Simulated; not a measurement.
# Pt (Fm-3m) as a conductor: channels at the Fermi level

Is Pt (Fm-3m) a good ballistic conductor?

Main program and level: unnamed code; unnamed-code plane-wave DFT, PBE, JTH PAW files; ballistic transport by layer matching (Landauer), zero bias.

## 1. Set-up

Symmetry: Fm-3m, No. 225, cubic system. The conventional cell has a = 3.922 Å, b = 3.922 Å, c = 3.922 Å, α = 90.00°, β = 90.00°, γ = 90.00°. Nearest to Pt lie 12 Pt at 2.77 Å.

Coordinates:

```cif
data_structure
_symmetry_space_group_name_H-M 'P 1'
_symmetry_Int_Tables_number 1
_cell_length_a 2.7731
_cell_length_b 2.7731
_cell_length_c 2.7731
_cell_angle_alpha 60.000
_cell_angle_beta 60.000
_cell_angle_gamma 60.000
_cell_volume 15.08
loop_
_atom_site_label
_atom_site_type_symbol
_atom_site_fract_x
_atom_site_fract_y
_atom_site_fract_z
_atom_site_occupancy
Pt1 Pt 0.00000 0.00000 0.00000 1
```

## 2. Ground state

A single point of the primitive cell comes first: the pressure and the density of states show where the cell and the Fermi level stand, and the states by energy give velocity sums over the whole Fermi surface.

File input.yaml:

```yaml
crystal:
  lattice:
    - [0.0, 1.9609, 1.9609]
    - [1.9609, 0.0, 1.9609]
    - [1.9609, 1.9609, 0.0]
  atoms:
    - { symbol: Pt, position: [0.0, 0.0, 0.0] }
hamiltonian:
  xc: pbe
  pseudopotentials: { kind: paw, source: jth }
scf:
  occupations: { method: fermi_dirac, width: 0.1 }
kpoints:
  mp_grid: { grid: [18, 18, 18] }
output:
  states_by_energy: { minimum_broadening: 0.025 }
  dos: { projected: false, e_range: [-8, 6], de: 0.05 }
  forces: true
  stress: true
  write_potential: true
  write_density: true
  volumetric_format: npy
  elf: true
```

The run is started by

```sh
$ dft run input.yaml --threads 2 --pin off --max-ram 4096MiB --backend cpu --events-out ev --progress --plain --runs-dir out
```

Numbers of over 12 decimals in the logs are rounded to 6 here.

What it wrote:

```text
Warning: <dir> the checks of this Pt dataset prove no rule for summing its radial tables, as where they were carried onto another mesh than they were made on, and Gregory's rule is taken, under which a leading mesh point left out moves its sums only by what lay on the interval it spanned. That does not make them correct, and they differ from Quantum ESPRESSO's on this file; a re-export a fraction of a mesh step off can move them. hamiltonian.pseudopotentials.radial_quadrature: simpson_from_first_knot sums it by `pw.x`'s rule; on a PAW file no value gives `pw.x`'s numbers. What more to know: hamiltonian.pseudopotentials.radial_quadrature, in the input reference
Engine: dft, x86_64-unknown-linux-gnu
Pseudopotentials: kind: paw
Pseudopotential: Pt, paw, valence charge 10, recommended cutoff 750 eV (normal), Pt.paw
Functional definition: PBE
  parameter kappa = 0.804
  parameter beta = 0.066725
  exchange = pbe_x(kappa = kappa, mu = beta*pi^2/3)
  correlation = pbe_c(beta = beta)
Crystal: 1 atoms, lattice volume = 15.080 Å³
Basis set: ecut = 750 eV, 725 PW (Γ), exchange–correlation on 50×50×50 points (8 copies of the dense FFT grid, shifted against one another)
Bands: 9, of which v1, the nominal top of the filled ones, is band 5 counted from 1 (4 counted from 0)
Symmetry: 48 space group operations
Space group: Fm-3m (ITA 225), of the structure as read, at distance tolerance 2.5e-5 Å
k-points: 195 of 5832
Non-local potential: Pt, projectors of the file, l = 0: 2, l = 1: 2, l = 2: 2
PAW form: soft (Blöchl's): semilocal exchange-correlation on the pseudo side does not see the compensation charge
PAW one-centre angular grid: Pt, 590 points (default); XC on 64 Gauss nodes
Initial density: superposition of atomic densities (chi_scale 0.1, normalization cell)
Initial wavefunctions: pseudopotential atomic-orbital guess
Functional: x = pbe(κ = 0.804, μ = 0.219515), c = pbe(β = 0.066725)
SCF iter   1: F=—  HF=-10167.681120 eV  |F-HF|=—  |Δ(HF+E_count)|=         —  Δρ=7.47e-2  dr2=7.98e-1  ethr=3.10e-3  ⟨swp⟩=9.0  Hψ=20555  notcnv=0
preconditioner: auto → none  [metal: Δε(μ)=0.004 eV  Ē_g=13.998 eV  σ=0.100 eV  W_gap=0.01  n_scr=0 (ndim 8)  ℏωp=30.2 eV  f_vac=0.000  D(μ)=1.74/eV (n_scr^D=26)]
SCF iter   2: F=—  HF=-10167.394926 eV  |F-HF|=—  |Δ(HF+E_count)|=   2.86e-1  Δρ=1.35e-2  dr2=1.14e-2  ethr=3.10e-3  ⟨swp⟩=2.8  Hψ=4878  notcnv=0
SCF iter   3: F=—  HF=-10167.382215 eV  |F-HF|=—  |Δ(HF+E_count)|=   1.27e-2  Δρ=5.88e-3  dr2=3.11e-3  ethr=1.14e-4  ⟨swp⟩=2.3  Hψ=2826  notcnv=0
SCF iter   4: F=—  HF=-10167.380277 eV  |F-HF|=—  |Δ(HF+E_count)|=   1.94e-3  Δρ=8.09e-4  dr2=2.52e-5  ethr=3.11e-5  ⟨swp⟩=2.1  Hψ=2706  notcnv=0
SCF iter   5: F=—  HF=-10167.380316 eV  |F-HF|=—  |Δ(HF+E_count)|=   3.91e-5  Δρ=2.30e-4  dr2=1.78e-6  ethr=2.52e-7  ⟨swp⟩=2.0  Hψ=2729  notcnv=0
SCF iter   6: F=—  HF=-10167.380313 eV  |F-HF|=—  |Δ(HF+E_count)|=   2.97e-6  Δρ=3.86e-5  dr2=4.37e-8  ethr=1.00e-9  ⟨swp⟩=11.3  Hψ=17913  notcnv=0
SCF iter   7: F=-10167.380313 eV  HF=-10167.380313 eV  |F-HF|=1.94e-9  |Δ(HF+E_count)|=   7.78e-8  Δρ=4.21e-6  dr2=6.46e-10  ethr=4.37e-10  ⟨swp⟩=9.9  Hψ=11709  notcnv=0
SCF 1 converged in 7 iterations: F = -10167.380313 eV  dr2 = 6.46e-10
  greatest PAW one-centre occupation: 0.807 electrons in one spin orbital (limit 2), on the Pt atom at site 0 (counted from 0), in its partial waves of l = 2
NSCF: frozen V_eff on 8 k-points
SCF converged after 7 iterations
Free energy (F): -10167.380313 eV
Harris-Foulkes:  -10167.380313 eV  (|F-HF|=1.94e-9)
Internal energy: -10167.323379 eV  (E = F + TS)
E sigma→0 (E₀):  -10167.351846 eV
Entropy (-TS):   -0.056935 eV (-56.935 meV/atom)
Fermi energy:    17.837746 eV
--- Per-component energies (eV) ---
  E_band       = 142.032332
  E_kinetic    = 224.058256
  E_local      = -158.890630  (includes V_loc(G=0)·N_el)
  E_nonlocal   = 192.970294
  E_hartree    = 55.255945
  E_xc         = -79.408299
  E_vxc        = -92.267507  (∫ρ·V_xc dr)
  E_paw        = -9559.598716  (= ΣΔE_a)
  E_vpaw       = -134.350011  (= ΣTr[D̂ρ^β])
  E_aug_tail   = 0.000063  (compensation charges beyond the density's cutoff)
  E_ewald      = -841.710292
  E_smearing   = -0.056935  (= −TS)
  E_closure    = -0.000000  (closes the sum)
  Σ components = -10167.380313   (vs F -10167.380313, Δ=0.00e0)
--- Forces (eV/Å), atoms counted from 1 ---
  atom   1  Pt    -0.00000000     0.00000000     0.00000000
  max |Σ_I F_I| component: 8.73e-33 eV/Å
--- Stress (GPa, compression-positive) ---
       11.137238      -0.000000      -0.000000
       -0.000000      11.137238       0.000000
        0.000000      -0.000000      11.137238
  P = ⅓ Tr σ = 11.1372 GPa (111.372 kbar)
--- Band table (eV; the first three rows and the last of 195) ---
  k-point 0: bands = ["7.6153", "14.0430", "14.0430", "14.0430", "16.1955", "16.1955", "33.2677", "38.1968", "38.1968"]
  k-point 1: bands = ["7.7394", "13.9877", "14.0932", "14.0932", "16.1677", "16.1677", "33.4556", "37.4267", "38.3760"]
  k-point 2: bands = ["8.1007", "13.8453", "14.2246", "14.2246", "16.1087", "16.1087", "33.9597", "35.8900", "38.8919"]
  k-point 194: bands = ["12.0996", "12.8528", "13.7492", "15.9204", "18.3212", "25.0565", "25.4296", "26.8279", "29.8792"]
```

It took 73 s on 2 threads of Intel Xeon 6975P-C (Granite Rapids), shared host; peak memory 0.91 GiB.

Numbers from this step:

```
free energy             : -10167.3803 eV
energy at zero smearing : -10167.3518 eV
Fermi energy            : 17.84 eV
pressure                : 11.14 GPa
```

The density of states has structure finer than the step of the table below, so its rows give means over 0.5 eV, whole bins alone (the curve runs from -8 to 6 eV). Peaks (eV: height): -6.30: 1.47, -3.40: 2.62, -2.80: 1.45, -1.90: 1.76, -0.05: 2.19.

Cut short of the highest computed levels, where the bands run out. Table of density of states by energy, zero at the Fermi level; means over each step:

```
energy (eV)  density of states (states/eV a cell)
       -7.5                                 0.282
       -7.0                                 0.703
       -6.5                                  1.25
       -6.0                                  1.36
       -5.5                                  1.06
       -5.0                                  1.23
       -4.5                                  1.37
       -4.0                                  1.65
       -3.5                                  2.18
       -3.0                                  1.28
       -2.5                                  1.16
       -2.0                                  1.50
       -1.5                                  1.18
       -1.0                                  1.10
       -0.5                                  1.33
        0.0                                  1.76
        0.5                                 0.522
        1.0                                 0.277
        1.5                                 0.278
        2.0                                 0.277
        2.5                                 0.278
        3.0                                 0.266
        3.5                                 0.258
        4.0                                 0.244
        4.5                                 0.230
        5.0                                 0.218
        5.5                                 0.215
```

ELF in the ac plane of the conventional cell at fractional y = 0.000, with atoms of Pt within 0.2 Å of it. It is the smooth field of the valence electrons, not physical close to the nuclei.

Values, 14 rows by 14 columns, each cell a mean:
```
0.01 0.03 0.17 0.32 0.27 0.20 0.15 0.14 0.17 0.22 0.31 0.27 0.10 0.01
0.09 0.12 0.23 0.31 0.27 0.22 0.20 0.19 0.21 0.24 0.29 0.28 0.18 0.10
0.27 0.28 0.30 0.30 0.28 0.27 0.27 0.27 0.27 0.27 0.29 0.30 0.28 0.27
0.31 0.30 0.29 0.30 0.30 0.31 0.32 0.32 0.31 0.30 0.30 0.29 0.29 0.31
0.22 0.23 0.25 0.29 0.30 0.23 0.17 0.16 0.18 0.26 0.30 0.27 0.24 0.22
0.16 0.18 0.23 0.30 0.28 0.12 0.03 0.03 0.06 0.18 0.31 0.27 0.21 0.17
0.13 0.16 0.22 0.31 0.27 0.09 0.01 0.05 0.03 0.16 0.32 0.27 0.19 0.14
0.14 0.17 0.22 0.31 0.27 0.10 0.01 0.01 0.03 0.17 0.32 0.27 0.20 0.15
0.19 0.21 0.24 0.29 0.28 0.18 0.10 0.09 0.12 0.23 0.31 0.27 0.22 0.20
0.27 0.27 0.27 0.29 0.30 0.28 0.27 0.27 0.28 0.30 0.30 0.28 0.27 0.27
0.32 0.31 0.30 0.30 0.29 0.29 0.31 0.31 0.30 0.29 0.30 0.30 0.31 0.32
0.16 0.18 0.26 0.30 0.27 0.24 0.22 0.22 0.23 0.25 0.29 0.30 0.23 0.17
0.03 0.06 0.18 0.31 0.27 0.21 0.17 0.16 0.18 0.23 0.30 0.28 0.12 0.03
0.05 0.03 0.16 0.32 0.27 0.19 0.14 0.13 0.16 0.22 0.31 0.27 0.09 0.01
```
Columns run along a (3.9 Å), rows up along c (3.9 Å), edges of the conventional cell, whose origin can differ from the input's. Atoms in or near the plane, at fractional coordinates: Pt at (0.00, 0.00), Pt at (0.50, 0.50).

Valence density in the ac plane of the conventional cell at fractional y = 0.000, with atoms of Pt within 0.2 Å of it. It is the smooth field of the valence electrons, not physical close to the nuclei.

Ten even steps from '0' (0.1 e/Å³) to '9' (2.9 e/Å³), each cell a mean:
```
98620000001468
76410000001256
43210000000124
11001123210011
00002466531000
00013688752000
00014799863000
00014689862000
00012567641000
00001244321000
32100111100112
65310000000246
87520000001368
98630000001479
```
Columns run along a (3.9 Å), rows up along c (3.9 Å), edges of the conventional cell, whose origin can differ from the input's. Atoms in or near the plane, at fractional coordinates: Pt at (0.00, 0.00), Pt at (0.50, 0.50).

Electrostatic potential energy in the ac plane of the conventional cell at fractional y = 0.000, with atoms of Pt within 0.2 Å of it. With pseudopotentials it is smooth inside the atoms' cores, unlike the true potential.

Ten even steps from '_' (-49 eV) to '@' (21 eV), each cell a mean:
```
__..==##@@@@@@@@@@@@%%**--__
::--++%%@@@@@@@@@@@@@@##==--
++**##@@@@@@@@@@@@@@@@%%##**
%%%%@@@@@@%%######%%@@@@@@%%
@@@@@@@@##++==--==**%%@@@@@@
@@@@@@%%**--..__::==##@@@@@@
@@@@@@%%++::______--##@@@@@@
@@@@@@%%**--____..==##@@@@@@
@@@@@@@@##==--::--++%%@@@@@@
@@@@@@@@%%##**++**##@@@@@@@@
####%%@@@@@@%%%%%%@@@@@@%%##
--==**%%@@@@@@@@@@@@@@##++==
__::==##@@@@@@@@@@@@%%**--..
____--##@@@@@@@@@@@@%%++::__
```
Columns run along a (3.9 Å; values clipped at the 3rd and 97th percentile), rows up along c (3.9 Å), edges of the conventional cell, whose origin can differ from the input's. Atoms in or near the plane, at fractional coordinates: Pt at (0.00, 0.00), Pt at (0.50, 0.50).

The pressure of 11 GPa shows that this functional would expand the cell, by an amount that the stiffness sets; the lattice is kept as given.

## 3. Current along the normal of (100)

The cell is set up so that its first two vectors span the (100) plane. A perfect crystal passes every channel, so the count of right-moving states at the Fermi level is the result. The mesh across the current, 30×30, is finer than the density's, because channels open and close sharply across the zone. Energies from -0.27 to 0.27 eV in steps of 0.036 eV cover the slope of the Fermi function at 300 K, so the program can form a conductance.

System of this step: Pt. The structure is cubic, space group Fm-3m (No. 225). The conventional cell has a = 3.922 Å, b = 3.922 Å, c = 3.922 Å, α = 90.00°, β = 90.00°, γ = 90.00°. Nearest to Pt lie 12 Pt at 2.77 Å. built on the (1 0 0) plane.

input.yaml, the sections that differ from step 2:

```yaml
crystal:
  lattice:
    - [2.7731313745, 0.0, 0.0]
    - [0.0, 2.7731313745, 0.0]
    - [0.0, 0.0, 3.9218]
  atoms:
    - { symbol: Pt, position: [0.0, 0.0, 0.0] }
    - { symbol: Pt, position: [0.5, 0.5, 0.5] }
kpoints:
  mp_grid: { grid: [14, 14, 10] }
output:
  transmission:
    leads: [[0, 0]]
    kmesh: [30, 30]
    e_range: [-0.27, 0.27]
    de: 0.036
# hamiltonian, scf: as in step 2
```

What it wrote:

```text
[...]
Crystal: 2 atoms, lattice volume = 30.160 Å³
Basis set: ecut = 750 eV, 1417 PW (Γ)
Bands: 14, of which v1, the nominal top of the filled ones, is band 10 counted from 1 (9 counted from 0)
Symmetry: 32 space group operations
[...]
k-points: 216 of 1960
[...]
SCF iter   1: F=—  HF=-20335.368074 eV  |F-HF|=—  |Δ(HF+E_count)|=         —  Δρ=7.56e-2  dr2=1.63e0  ethr=3.10e-3  ⟨swp⟩=8.2  Hψ=26299  notcnv=0
[...]
SCF iter   7: F=-20334.767612 eV  HF=-20334.767612 eV  |F-HF|=4.11e-10  |Δ(HF+E_count)|=   5.41e-8  Δρ=1.73e-6  dr2=2.58e-10  ethr=5.00e-10  ⟨swp⟩=5.3  Hψ=13905  notcnv=0
SCF 1 converged in 7 iterations: F = -20334.767612 eV  dr2 = 2.58e-10
[...]
transmission: 98 of 952 steps passed
transmission: 196 of 952 steps passed
[...]
transmission: 952 of 952 steps passed
SCF converged after 7 iterations
Free energy (F): -20334.767612 eV
[...]
Internal energy: -20334.660290 eV  (E = F + TS)
E sigma→0 (E₀):  -20334.713951 eV
Entropy (-TS):   -0.107322 eV (-53.661 meV/atom)
Fermi energy:    17.834773 eV
[...]
--- Band table (eV; the first three rows and the last of 216) ---
  k-point 0: bands = [... 6 lower, 16.1959, 16.1976, 17.8303, 18.3191, 18.3191, 19.6461, 26.7068, 29.4503]
  k-point 1: bands = [... 6 lower, 16.0990, 16.2318, 17.7853, 18.1424, 18.1424, 18.9614, 27.5979, 29.7680]
  k-point 2: bands = [... 6 lower, 15.8225, 16.3368, 17.5421, 17.6566, 17.6730, 17.6730, 29.6523, 30.6539]
  k-point 215: bands = [... 6 lower, 15.8390, 15.8390, 18.3214, 18.3214, 25.0266, 25.0266, 26.1537, 26.1537]
--- Transmission ---
  basis      : 121 plane waves across, 7 finite elements along
  points     : 136, standing for a mesh of 30 x 30
  filling    : by the input's occupations and mesh, since the crystals that have channels conduct as metals do. If one of these is a semiconductor, that mesh has misplaced its level
  energies   : 16 from -0.270000 to 0.270000 eV about the Fermi level, 0.036000 eV apart; the leads are filled to 0.000000 eV, and channels, transmission and decay are at 0.018000 eV
  crystal 0  : Pt2, at the sites [0, 0], period 3.9218 Å: whole cells are its period
    offset         : up to 0.0000 Å between an atom of the period and one for which it stands
    filled         : 10.1 meV over the level at which it is neutral
    channels       : 1.992222e0 a spin
    conductance    : 2.0836e15 S/m² at 300 K; may be off by some 0.0 % by where its bands' edges are placed, 3.1 % from the k-mesh, 1.6 % from the distance to neutral
    slowest decay  : 0.0204 /Å at (0.4000, 0.1333)
```

Elapsed: 2.2 min, on 2 threads; peak memory 0.48 GiB; 4.2 min of CPU time.

This step gave:

```
free energy                                : -20334.7676 eV
energy at zero smearing                    : -20334.7140 eV
Fermi energy                               : 17.83 eV
cell area                                  : 7.690 Å²
ballistic conductance of the lead          : 2.08e15 S/m²
estimated errors of the lead's conductance : 0, 3.1, 1.6 % (band edges, k-mesh, distance from neutral)
lead conductance per cell                  : 2.068 G₀
```

Per spin. Table of open channels, zone mean, lead by energy, zero at the Fermi level:

```csv
energy (eV),"open channels, zone mean, lead"
-0.270,2.39
-0.234,2.38
-0.198,2.43
-0.162,2.52
-0.126,2.45
-0.090,2.37
-0.054,2.20
-0.018,2.14
0.018,1.99
0.054,1.88
0.090,1.70
0.126,1.54
0.162,1.48
0.198,1.39
0.234,1.30
0.270,1.26
```

Open channels over k1 and k2. At -0.0180 eV from the Fermi level (the log's summary may quote the solved energy on the other side of it).

Ten even steps from '0' (0.00) to '9' (4.00), each cell a mean:
```
542057799888779697788899775024
211264445222229992222254446211
046444444321227772212344444464
677244444443227772234444444277
987244444444357775344444444278
998244444444457775444444444289
994034444444444444444444443049
994023444444444444444444432049
590422254444444444444445222409
494744476444446664444467444749
469977777444447974444477777996
597866676444446664444467666879
490422264444444444444446222409
893022444444445454444444422039
994034444444444444444444443049
997144444444446664444444444179
997244444444467776444444444279
777244444443227772234444444277
157444444432227772223444444475
000353334111339993311143335300
432067789777449794477798776023
844015999999666466699999951044
```
Columns: k1 (b1) from -0.5 to 0.467; rows upwards: k2 (b2) from -0.5 to 0.467.

K parallel (0, 0); listed up to 1.5 Å⁻¹. The Im kz of the slowest decaying states by energy, zero at the Fermi level:

```
energy (eV)  decay 1 (Å⁻¹)  decay 2 (Å⁻¹)  decay 3 (Å⁻¹)
     -0.270          0.546          0.765              -
     -0.234          0.552          0.767              -
     -0.198          0.558          0.769              -
     -0.162          0.564          0.771              -
     -0.126          0.570          0.773              -
     -0.090          0.576          0.775              -
     -0.054          0.582          0.776              -
     -0.018          0.588          0.778              -
      0.018          0.112          0.594          0.780
      0.054          0.180          0.599          0.782
      0.090          0.228          0.605          0.784
      0.126          0.267          0.610          0.785
      0.162          0.300          0.615          0.787
      0.198          0.330          0.621          0.789
      0.234          0.356          0.626          0.791
      0.270          0.381          0.631          0.792
```

The program's largest error estimate for it is 3.1 %, from the k-mesh.

By hand: G/A = G0 N/A = 7.748×10⁻⁵ S × 2.068 / 7.690×10⁻²⁰ m² = 2.08×10¹⁵ S/m², with N the thermal mean of the channels per spin.

(Part 1 of 2 ends here.)

[Logs are printed without paths, hosts, clocks, repeated set-up lines and the standing remarks that a program may print on its own settings, such as how far it seeks lower states.]

[Hosts, paths, dates, database ids (printed as entryN), source tags and the programs' standing remarks are cut or masked in the printed files.]
